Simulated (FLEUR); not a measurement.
# How the functional moves the magnetism of GaFe3

Aim: see how far the moments and order energies of GaFe3 move with the functional, and what each set costs.

Calculated with FLEUR MaX-R8.1; several functionals; all-electron FLAPW, Dirac cores, scalar-relativistic bands.

### Step 1. Set-up

It takes space group Pm-3m (No. 221, cubic). The conventional cell has a = 3.701 Å, b = 3.701 Å, c = 3.701 Å, α = 90.00°, β = 90.00°, γ = 90.00°. Nearest to Ga lie 12 Fe at 2.62 Å. Fe has 4 Ga at 2.62 Å and 8 Fe at 2.62 Å nearest. Farther neighbours are not listed.

As a file:

```cif
data_structure
_symmetry_space_group_name_H-M 'P 1'
_symmetry_Int_Tables_number 1
_cell_length_a 3.7010
_cell_length_b 3.7010
_cell_length_c 3.7010
_cell_angle_alpha 90.000
_cell_angle_beta 90.000
_cell_angle_gamma 90.000
_cell_volume 50.69
loop_
_atom_site_label
_atom_site_type_symbol
_atom_site_fract_x
_atom_site_fract_y
_atom_site_fract_z
_atom_site_occupancy
Ga1 Ga 0.00000 0.00000 0.00000 1
Fe2 Fe 0.00000 0.50000 0.50000 1
Fe3 Fe 0.50000 0.00000 0.50000 1
Fe4 Fe 0.50000 0.50000 0.00000 1
```

### Step 2. Set 1 (LDA (VWN)), start ferro +++

Each set takes another functional on the same cell and mesh.

inpgen writes inp.xml from crystal.txt; cutoffs, mixing, functional, smearing and local orbitals are then set in the file. The k list default-1 (kpts.xml, not shown) is a Γ-centred 8×8×8 mesh; where the ranks do not divide the number of points, some are split in two of half the weight.

Input file inp.xml:

```
<?xml version="1.0" encoding="UTF-8" standalone="no"?>
<fleurInput fleurInputVersion="0.39">
   <comment>
      GaFe3
   </comment>
   <calculationSetup>
      <cutoffs Kmax="3.6" Gmax="14.4" GmaxXC="14.4" numbands="0"/>
      <scfLoop itmax="90" minDistance="0.00002" maxIterBroyd="15" imix="Anderson" alpha="0.05" precondParam="0.0" spinf="2.0" sdNocoIR="T"/>
      <coreElectrons ctail="T" frcor="F" kcrel="0" coretail_lmax="0"/>
      <xcFunctional name="vwn" relativisticCorrections="F"/>
      <magnetism jspins="2"/>
      <soc l_soc="F" theta="0.0" phi="0.0" spav="F"/>
      <expertModes spex="0" secvar="F"/>
      <geometryOptimization l_f="F" forcealpha="1.0" forcemix="BFGS" epsdisp="0.00001" epsforce="0.00001"/>
      <ldaU l_linMix="F" mixParam="0.05" spinf="1.0"/>
   </calculationSetup>
   <cell>
      <bzIntegration valenceElectrons="61.0" mode="hist" fermiSmearingEnergy="0.00183747">
         <kPointListSelection listName="default-1"/>
         <xi:include xmlns:xi="http://www.w3.org/2001/XInclude" href="kpts.xml"> </xi:include>
      </bzIntegration>
      <xi:include xmlns:xi="http://www.w3.org/2001/XInclude" href="sym.xml"> </xi:include>
      <bulkLattice scale="1.0">
         <bravaisMatrix>
            <row-1>    6.9938763871446001     0.0000000000000000     0.0000000000000000</row-1>
            <row-2>    0.0000000000000000     6.9938763871446001     0.0000000000000000</row-2>
            <row-3>    0.0000000000000000     0.0000000000000000     6.9938763871446001</row-3>
         </bravaisMatrix>
      </bulkLattice>
   </cell>
   <atomSpecies>
      <species name="Gallium (Ga)" element="Ga" atomicNumber="31">
         <mtSphere radius="2.41" gridPoints="797" logIncrement="0.016"/>
         <atomicCutoffs lmax="10" lnonsphr="8"/>
         <electronConfig flipSpins="F">
            <coreConfig>(1s1/2) (2s1/2) (2p1/2) (2p3/2) (3s1/2) (3p1/2) (3p3/2)</coreConfig>
            <valenceConfig>(4s1/2) (3d3/2) (3d5/2) (4p1/2) (4p3/2)</valenceConfig>
            <stateOccupation state="(4p1/2)" spinUp="0.166667" spinDown="0.166667"/>
            <stateOccupation state="(4p3/2)" spinUp="0.333333" spinDown="0.333333"/>
         </electronConfig>
         <energyParameters s="4" p="4" d="3" f="4"/>
      </species>
      <species name="Iron (Fe) 2.800" element="Fe" atomicNumber="26">
         <mtSphere radius="2.41" gridPoints="797" logIncrement="0.015"/>
         <atomicCutoffs lmax="10" lnonsphr="8"/>
         <electronConfig flipSpins="F">
            <coreConfig>(1s1/2) (2s1/2) (2p1/2) (2p3/2)</coreConfig>
            <valenceConfig>(3s1/2) (3p1/2) (3p3/2) (4s1/2) (3d3/2) (3d5/2)</valenceConfig>
            <stateOccupation state="(3d3/2)" spinUp="1.4" spinDown="1.0"/>
            <stateOccupation state="(3d5/2)" spinUp="3.0" spinDown="0.6"/>
         </electronConfig>
         <energyParameters s="4" p="4" d="3" f="4"/>
         <lo type="SCLO" l="0" n="3" eDeriv="0"/>
         <lo type="SCLO" l="1" n="3" eDeriv="0"/>
      </species>
   </atomSpecies>
   <atomGroups>
      <atomGroup species="Gallium (Ga)">
         <relPos label="                   1">.0000000000 .0000000000 .0000000000</relPos>
         <force calculate="T" relaxXYZ="TTT"/>
      </atomGroup>
      <atomGroup species="Iron (Fe) 2.800">
         <relPos label="                   2">.0000000000 1.000/2.000 1.000/2.000</relPos>
         <relPos label="                   3">1.000/2.000 .0000000000 1.000/2.000</relPos>
         <relPos label="                   4">1.000/2.000 1.000/2.000 .0000000000</relPos>
         <force calculate="T" relaxXYZ="TTT"/>
      </atomGroup>
   </atomGroups>
   <output dos="F" band="F" slice="F">
      <bandDOS minEnergy="-.5*Htr" maxEnergy="0.5*Htr" sigma="0.015" storeEVData="T"/>
      <plotting iplot="0" polar="F">
         <plot TwoD="T" vec1="  1.0  0.0  0.0" vec2="  0.0  1.0  0.0" vec3="  0.0  0.0  1.0" zero="  0.0  0.0  0.0" file="plot"/>
      </plotting>
      <moessbauerParams electricFieldGradient="F" isomerShift="F" coreHyperfine="F" valenceHyperfine="F"/>
   </output>
</fleurInput>
```

Input file crystal.txt:

```
GaFe3
&input film=F cartesian=F /
3.70100000000  0.00000000000  0.00000000000
0.00000000000  3.70100000000  0.00000000000
0.00000000000  0.00000000000  3.70100000000
1.8897261246
1.0 1.0 1.0

4
31 0.00000000000  0.00000000000  0.00000000000
26 0.00000000000  0.50000000000  0.50000000000 : 2.800
26 0.50000000000  0.00000000000  0.50000000000 : 2.800
26 0.50000000000  0.50000000000  0.00000000000 : 2.800

&kpt div1=8 div2=8 div3=8 gamma=T /
```

Started as:

```sh
OMP_NUM_THREADS=1 inpgen -f crystal.txt > inpgen.log  # inp.xml is then edited as shown
OMP_NUM_THREADS=1 mpirun -n 2 fleur_MPI > fleur.log
```

Log:

```text
Welcome to FLEUR        (www.flapw.de)
      MaX-Release 8.1          (www.max-centre.eu)

 ========== k-point set info ==========
 Selected k-point list: default-1
 k-point list type: mesh
 0 x 0 x 0
 Number of k points: 36

 ------------Calculation Setup---------------------------
 Number of MPI-tasks      :            2
 Number of PE/node        :            2
 Number of OMP-threads    :            1
 k-points in parallel     :            2
 pe's per k-point         :            1
 No of k-point loops      :           18
 Eigenvalue solver        :       lapack
 Number of basis functions:          310
 Approximate size of matrices (H+S) per k-point:         0.001 GB
 --------------------------------------------------------
 Iteration:     1   Distance:      11.85226299 me/bohr^3
 Iteration:     2   Distance:      11.28635201 me/bohr^3
 Iteration:     3   Distance:       7.37220009 me/bohr^3
 Iteration:     4   Distance:       4.24232571 me/bohr^3
 Iteration:     5   Distance:       3.62269554 me/bohr^3
 Iteration:     6   Distance:       1.04953796 me/bohr^3
 Iteration:     7   Distance:       0.76033550 me/bohr^3
 Iteration:     8   Distance:       0.17654104 me/bohr^3
 Iteration:     9   Distance:       0.15778647 me/bohr^3
 Iteration:    10   Distance:       0.06248470 me/bohr^3
 Iteration:    11   Distance:       0.02951306 me/bohr^3
 Iteration:    12   Distance:       0.01327834 me/bohr^3
 Iteration:    13   Distance:       0.00589517 me/bohr^3
 Iteration:    14   Distance:       0.00346813 me/bohr^3
 Iteration:    15   Distance:       0.00115713 me/bohr^3
 Iteration:    16   Distance:       0.00110501 me/bohr^3
 Iteration:    17   Distance:       0.00048702 me/bohr^3
 Iteration:    18   Distance:       0.00024116 me/bohr^3
 Iteration:    19   Distance:       0.00006136 me/bohr^3
 Iteration:    20   Distance:       0.00001500 me/bohr^3

 ********************************************************************
 Run finished successfully
 Stop message:
   all done
 ********************************************************************

--- out.xml (last complete iteration) ---
<iteration numberForCurrentRun="   20" overallNumber="   20">
         [... left out ...]
         <bandgap value="0.0055072982" units="eV"/>
         <sumValenceSingleParticleEnergies value="-41.7077735933" units="Htr"/>
         <FermiEnergy value="0.3280860950" units="Htr"/>
         <valenceDensity>
            <mtCharges spin="1">
               <mtCharge atomType="1" total="5.9065368" s="0.4592184" p="0.4258383" d="4.9977507" f="0.0179760"/>
               <mtCharge atomType="2" total="8.7640722" s="1.2118929" p="3.2133909" d="4.3204513" f="0.0140178"/>
            </mtCharges>
            <mtCharges spin="2">
               <mtCharge atomType="1" total="6.0189293" s="0.4671788" p="0.5521234" d="4.9829589" f="0.0134365"/>
               <mtCharge atomType="2" total="6.3781186" s="1.2091788" p="3.2173526" d="1.9371187" f="0.0117631"/>
            </mtCharges>
            <spinDependentCharge spin="1" total="33.9920854" interstitial="1.7933321" mtSpheres="32.1987533"/>
            <spinDependentCharge spin="2" total="27.0079146" interstitial="1.8546295" mtSpheres="25.1532852"/>
            <totalCharge value="61.0000000000"/>
         </valenceDensity>
         [... left out ...]
         <magneticMomentsInMTSpheres units="muBohr">
            <globalMagMoment atomType="1" vec="0.00000   0.00000  -0.11239"/>
            <localMagMoment atomType="1" vec="0.00000   0.00000  -0.11239"/>
            <globalMagMoment atomType="2" vec="0.00000   0.00000   2.38595"/>
            <localMagMoment atomType="2" vec="0.00000   0.00000   2.38595"/>
         </magneticMomentsInMTSpheres>
         [... left out ...]
         <totalEnergy value="    -5753.1237122453" units="Htr">
            <sumOfEigenvalues value="    -3313.6241654555">
               <coreElectrons value="-3271.9163918621"/>
               <valenceElectrons value="-41.7077735933"/>
            </sumOfEigenvalues>
            <densityCoulombPotentialIntegral value="-8844.5361733415"/>
            <densityEffectivePotentialIntegral value="-9154.2228285333"/>
            <chargeDenXCDenIntegral value="-233.9273722403"/>
            <FockExchangeEnergyValence value="0.0000000000"/>
            <FockExchangeEnergyCore value="0.0000000000"/>
         [... left out ...]
            <tkbTimesEntropy value="0.0005339434"/>
            <freeEnergy value="-5753.1242461887"/>
            <extrapolationTo0K value="-5753.1239792170"/>
         </totalEnergy>
         <densityConvergence units="me/bohr^3">
            <chargeDensity spin="1" distance="0.0000093477"/>
            <chargeDensity spin="2" distance="0.0000097021"/>
            <overallChargeDensity distance="0.0000149999"/>
            <spinDensity distance="0.0000117485"/>
         </densityConvergence>
      </iteration>
```

Run time: 47 s. Hardware: 2 MPI ranks of Arm Neoverse V2, shared host; peak memory 0.14 GiB.

Spin moment in the muffin-tin sphere by atom:

| atom | spin moment in the muffin-tin sphere (μB) |
| --- | --- |
| Ga1 | -0.11 |
| Fe2 | 2.39 |
| Fe3 | 2.39 |
| Fe4 | 2.39 |

Read from the output:

| Quantity | Value |
| --- | --- |
| free energy | -156550.4860 eV |
| program's band gap on this mesh (in a metal only a level spacing) | 0.005507 eV |
| magnetization | 6.984 μB |
| final state | ferromagnetic, with opposed induced moments |

After 20 cycles the largest moment stands at 2.39 μB.

### Step 3. Set 1 (LDA (VWN)), start ferri ++-

The second start gives the energy difference between the two end states, the quantity that is followed from set to set.

inp.xml, as its differences from that of step 2:

```diff
@@ -55,2 +55,15 @@
       </species>
+      <species name="Iron (Fe) -2.800" element="Fe" atomicNumber="26">
+         <mtSphere radius="2.41" gridPoints="797" logIncrement="0.015"/>
+         <atomicCutoffs lmax="10" lnonsphr="8"/>
+         <electronConfig flipSpins="F">
+            <coreConfig>(1s1/2) (2s1/2) (2p1/2) (2p3/2)</coreConfig>
+            <valenceConfig>(3s1/2) (3p1/2) (3p3/2) (4s1/2) (3d3/2) (3d5/2)</valenceConfig>
+            <stateOccupation state="(3d3/2)" spinUp="1.0" spinDown="1.4"/>
+            <stateOccupation state="(3d5/2)" spinUp="0.6" spinDown="3.0"/>
+         </electronConfig>
+         <energyParameters s="4" p="4" d="3" f="4"/>
+         <lo type="SCLO" l="0" n="3" eDeriv="0"/>
+         <lo type="SCLO" l="1" n="3" eDeriv="0"/>
+      </species>
    </atomSpecies>
@@ -64,2 +77,5 @@
          <relPos label="                   3">1.000/2.000 .0000000000 1.000/2.000</relPos>
+         <force calculate="T" relaxXYZ="TTT"/>
+      </atomGroup>
+      <atomGroup species="Iron (Fe) -2.800">
          <relPos label="                   4">1.000/2.000 1.000/2.000 .0000000000</relPos>
```

crystal.txt, as its differences from that of step 2:

```diff
@@ -12,3 +12,3 @@
 26 0.50000000000  0.00000000000  0.50000000000 : 2.800
-26 0.50000000000  0.50000000000  0.00000000000 : 2.800
+26 0.50000000000  0.50000000000  0.00000000000 : -2.800
```

Log:

```text
[banner, memory and clock lines left out]
Welcome to FLEUR        (www.flapw.de)
      MaX-Release 8.1          (www.max-centre.eu)

 ========== k-point set info ==========
 Selected k-point list: default-1
 k-point list type: mesh
 0 x 0 x 0
 Number of k points: 76

 [... set-up left out ...]
 Iteration:     1   Distance:      14.33871182 me/bohr^3
 Iteration:     2   Distance:      13.68556231 me/bohr^3
 Iteration:     3   Distance:       9.90539492 me/bohr^3
 Iteration:     4   Distance:       7.90864676 me/bohr^3
 Iteration:     5   Distance:       3.61897820 me/bohr^3
 Iteration:     6   Distance:       2.90025287 me/bohr^3
 Iteration:     7   Distance:       2.20292011 me/bohr^3
 Iteration:     8   Distance:       1.99338169 me/bohr^3
[... lines left out ...]
[... 14 iterations left out ...]
[... lines left out ...]
 Iteration:    29   Distance:       0.00008959 me/bohr^3
 Iteration:    30   Distance:       0.00008297 me/bohr^3
 Iteration:    31   Distance:       0.00007884 me/bohr^3
 Iteration:    32   Distance:       0.00003092 me/bohr^3
 Iteration:    33   Distance:       0.00002611 me/bohr^3
 Iteration:    34   Distance:       0.00001713 me/bohr^3

 ********************************************************************
 Run finished successfully
 Stop message:
   all done
 ********************************************************************

--- out.xml (last complete iteration) ---
<iteration numberForCurrentRun="   34" overallNumber="   34">
         [... left out ...]
         <bandgap value="0.0036856857" units="eV"/>
         <sumValenceSingleParticleEnergies value="-41.7943668134" units="Htr"/>
         <FermiEnergy value="0.3290791758" units="Htr"/>
         [... left out ...]
         <magneticMomentsInMTSpheres units="muBohr">
            <globalMagMoment atomType="1" vec="0.00000   0.00000  -0.02168"/>
            <globalMagMoment atomType="2" vec="0.00000   0.00000   2.06912"/>
            <globalMagMoment atomType="3" vec="0.00000   0.00000  -2.03098"/>
         </magneticMomentsInMTSpheres>
         [... left out ...]
         <totalEnergy value="    -5753.0963160795" units="Htr">
            <sumOfEigenvalues value="    -3313.8441895906">
               <coreElectrons value="-3272.0498227772"/>
               <valenceElectrons value="-41.7943668134"/>
            </sumOfEigenvalues>
         [... left out ...]
            <freeEnergy value="-5753.0980008704"/>
            <extrapolationTo0K value="-5753.0971584750"/>
         </totalEnergy>
         <densityConvergence units="me/bohr^3">
            <chargeDensity spin="1" distance="0.0000094268"/>
            <chargeDensity spin="2" distance="0.0000105757"/>
            <overallChargeDensity distance="0.0000103955"/>
            <spinDensity distance="0.0000171275"/>
         </densityConvergence>
      </iteration>
```

Wall time 2.4 min (2 MPI ranks); peak memory 0.18 GiB; 4.8 min of CPU time.

Spin moment in the muffin-tin sphere by atom:

| atom | spin moment in the muffin-tin sphere (μB) |
| --- | --- |
| Ga1 | -0.02 |
| Fe2 | 2.07 |
| Fe3 | 2.07 |
| Fe4 | -2.03 |

Numbers from this step:

* free energy: -156549.7718 eV
* program's band gap on this mesh (in a metal only a level spacing): 0.003686 eV
* magnetization: 2.072 μB
* final state: ferrimagnetic

This start lies +238.1 meV a seeded atom from the first; its largest moment is 2.07 μB.

### Step 4. Set 2 (PBE), start ferro +++

inp.xml, as its differences from that of step 3:

```diff
@@ -9,3 +9,3 @@
       <coreElectrons ctail="T" frcor="F" kcrel="0" coretail_lmax="0"/>
-      <xcFunctional name="vwn" relativisticCorrections="F"/>
+      <xcFunctional name="pbe" relativisticCorrections="F"/>
       <magnetism jspins="2"/>
@@ -55,15 +55,2 @@
       </species>
-      <species name="Iron (Fe) -2.800" element="Fe" atomicNumber="26">
-         <mtSphere radius="2.41" gridPoints="797" logIncrement="0.015"/>
-         <atomicCutoffs lmax="10" lnonsphr="8"/>
-         <electronConfig flipSpins="F">
-            <coreConfig>(1s1/2) (2s1/2) (2p1/2) (2p3/2)</coreConfig>
-            <valenceConfig>(3s1/2) (3p1/2) (3p3/2) (4s1/2) (3d3/2) (3d5/2)</valenceConfig>
-            <stateOccupation state="(3d3/2)" spinUp="1.0" spinDown="1.4"/>
-            <stateOccupation state="(3d5/2)" spinUp="0.6" spinDown="3.0"/>
-         </electronConfig>
-         <energyParameters s="4" p="4" d="3" f="4"/>
-         <lo type="SCLO" l="0" n="3" eDeriv="0"/>
-         <lo type="SCLO" l="1" n="3" eDeriv="0"/>
-      </species>
    </atomSpecies>
@@ -77,5 +64,2 @@
          <relPos label="                   3">1.000/2.000 .0000000000 1.000/2.000</relPos>
-         <force calculate="T" relaxXYZ="TTT"/>
-      </atomGroup>
-      <atomGroup species="Iron (Fe) -2.800">
          <relPos label="                   4">1.000/2.000 1.000/2.000 .0000000000</relPos>
```

crystal.txt, as its differences from that of step 3:

```diff
@@ -12,3 +12,3 @@
 26 0.50000000000  0.00000000000  0.50000000000 : 2.800
-26 0.50000000000  0.50000000000  0.00000000000 : -2.800
+26 0.50000000000  0.50000000000  0.00000000000 : 2.800
```

Log:

```text
[banner, memory and clock lines left out]
Welcome to FLEUR        (www.flapw.de)
      MaX-Release 8.1          (www.max-centre.eu)

 ========== k-point set info ==========
 Selected k-point list: default-1
 k-point list type: mesh
 0 x 0 x 0
 Number of k points: 36

 [... set-up left out ...]
 Iteration:     1   Distance:      10.94886490 me/bohr^3
 Iteration:     2   Distance:      10.46070456 me/bohr^3
 Iteration:     3   Distance:       7.07811833 me/bohr^3
 Iteration:     4   Distance:       4.28420190 me/bohr^3
 Iteration:     5   Distance:       4.03461386 me/bohr^3
[...]
<sumOfEigenvalues value="    -3318.8751942762">
               <coreElectrons value="-3277.6038237788"/>
               <valenceElectrons value="-41.2713704973"/>
            </sumOfEigenvalues>
         [... left out ...]
            <freeEnergy value="-5762.5492646329"/>
            <extrapolationTo0K value="-5762.5490094214"/>
         </totalEnergy>
         <densityConvergence units="me/bohr^3">
            <chargeDensity spin="1" distance="0.0000038378"/>
            <chargeDensity spin="2" distance="0.0000044133"/>
            <overallChargeDensity distance="0.0000063206"/>
            <spinDensity distance="0.0000053351"/>
         </densityConvergence>
      </iteration>
```

It took 54 s on 2 MPI ranks; peak memory 0.17 GiB; 1.8 min of CPU time.

Read from the output:

```
free energy                                                       : -156806.9538 eV
program's band gap on this mesh (in a metal only a level spacing) : 0.06148 eV
magnetization                                                     : 7.029 μB
final state                                                       : ferromagnetic, with opposed induced moments
largest moment                                                    : 2.438 μB
```

The largest moment moves by +0.05 μB from set 1, at 1.1 times its CPU time.

(Continued in part 2 of 3.)

[Logs and program files are shortened in this print: banners, set-up blocks, solver, clock and traceback lines can be left out without a mark of their own.]

[Logs are printed without paths, hosts, clocks, repeated set-up lines and the standing remarks that a program may print on its own settings, such as how far it seeks lower states.]

[Hosts, paths, dates, database ids (printed as entryN), source tags and the programs' standing remarks are cut or masked in the printed files.]

[Where a cell is said to come from a database of computed structures, the database is the Materials Project.]
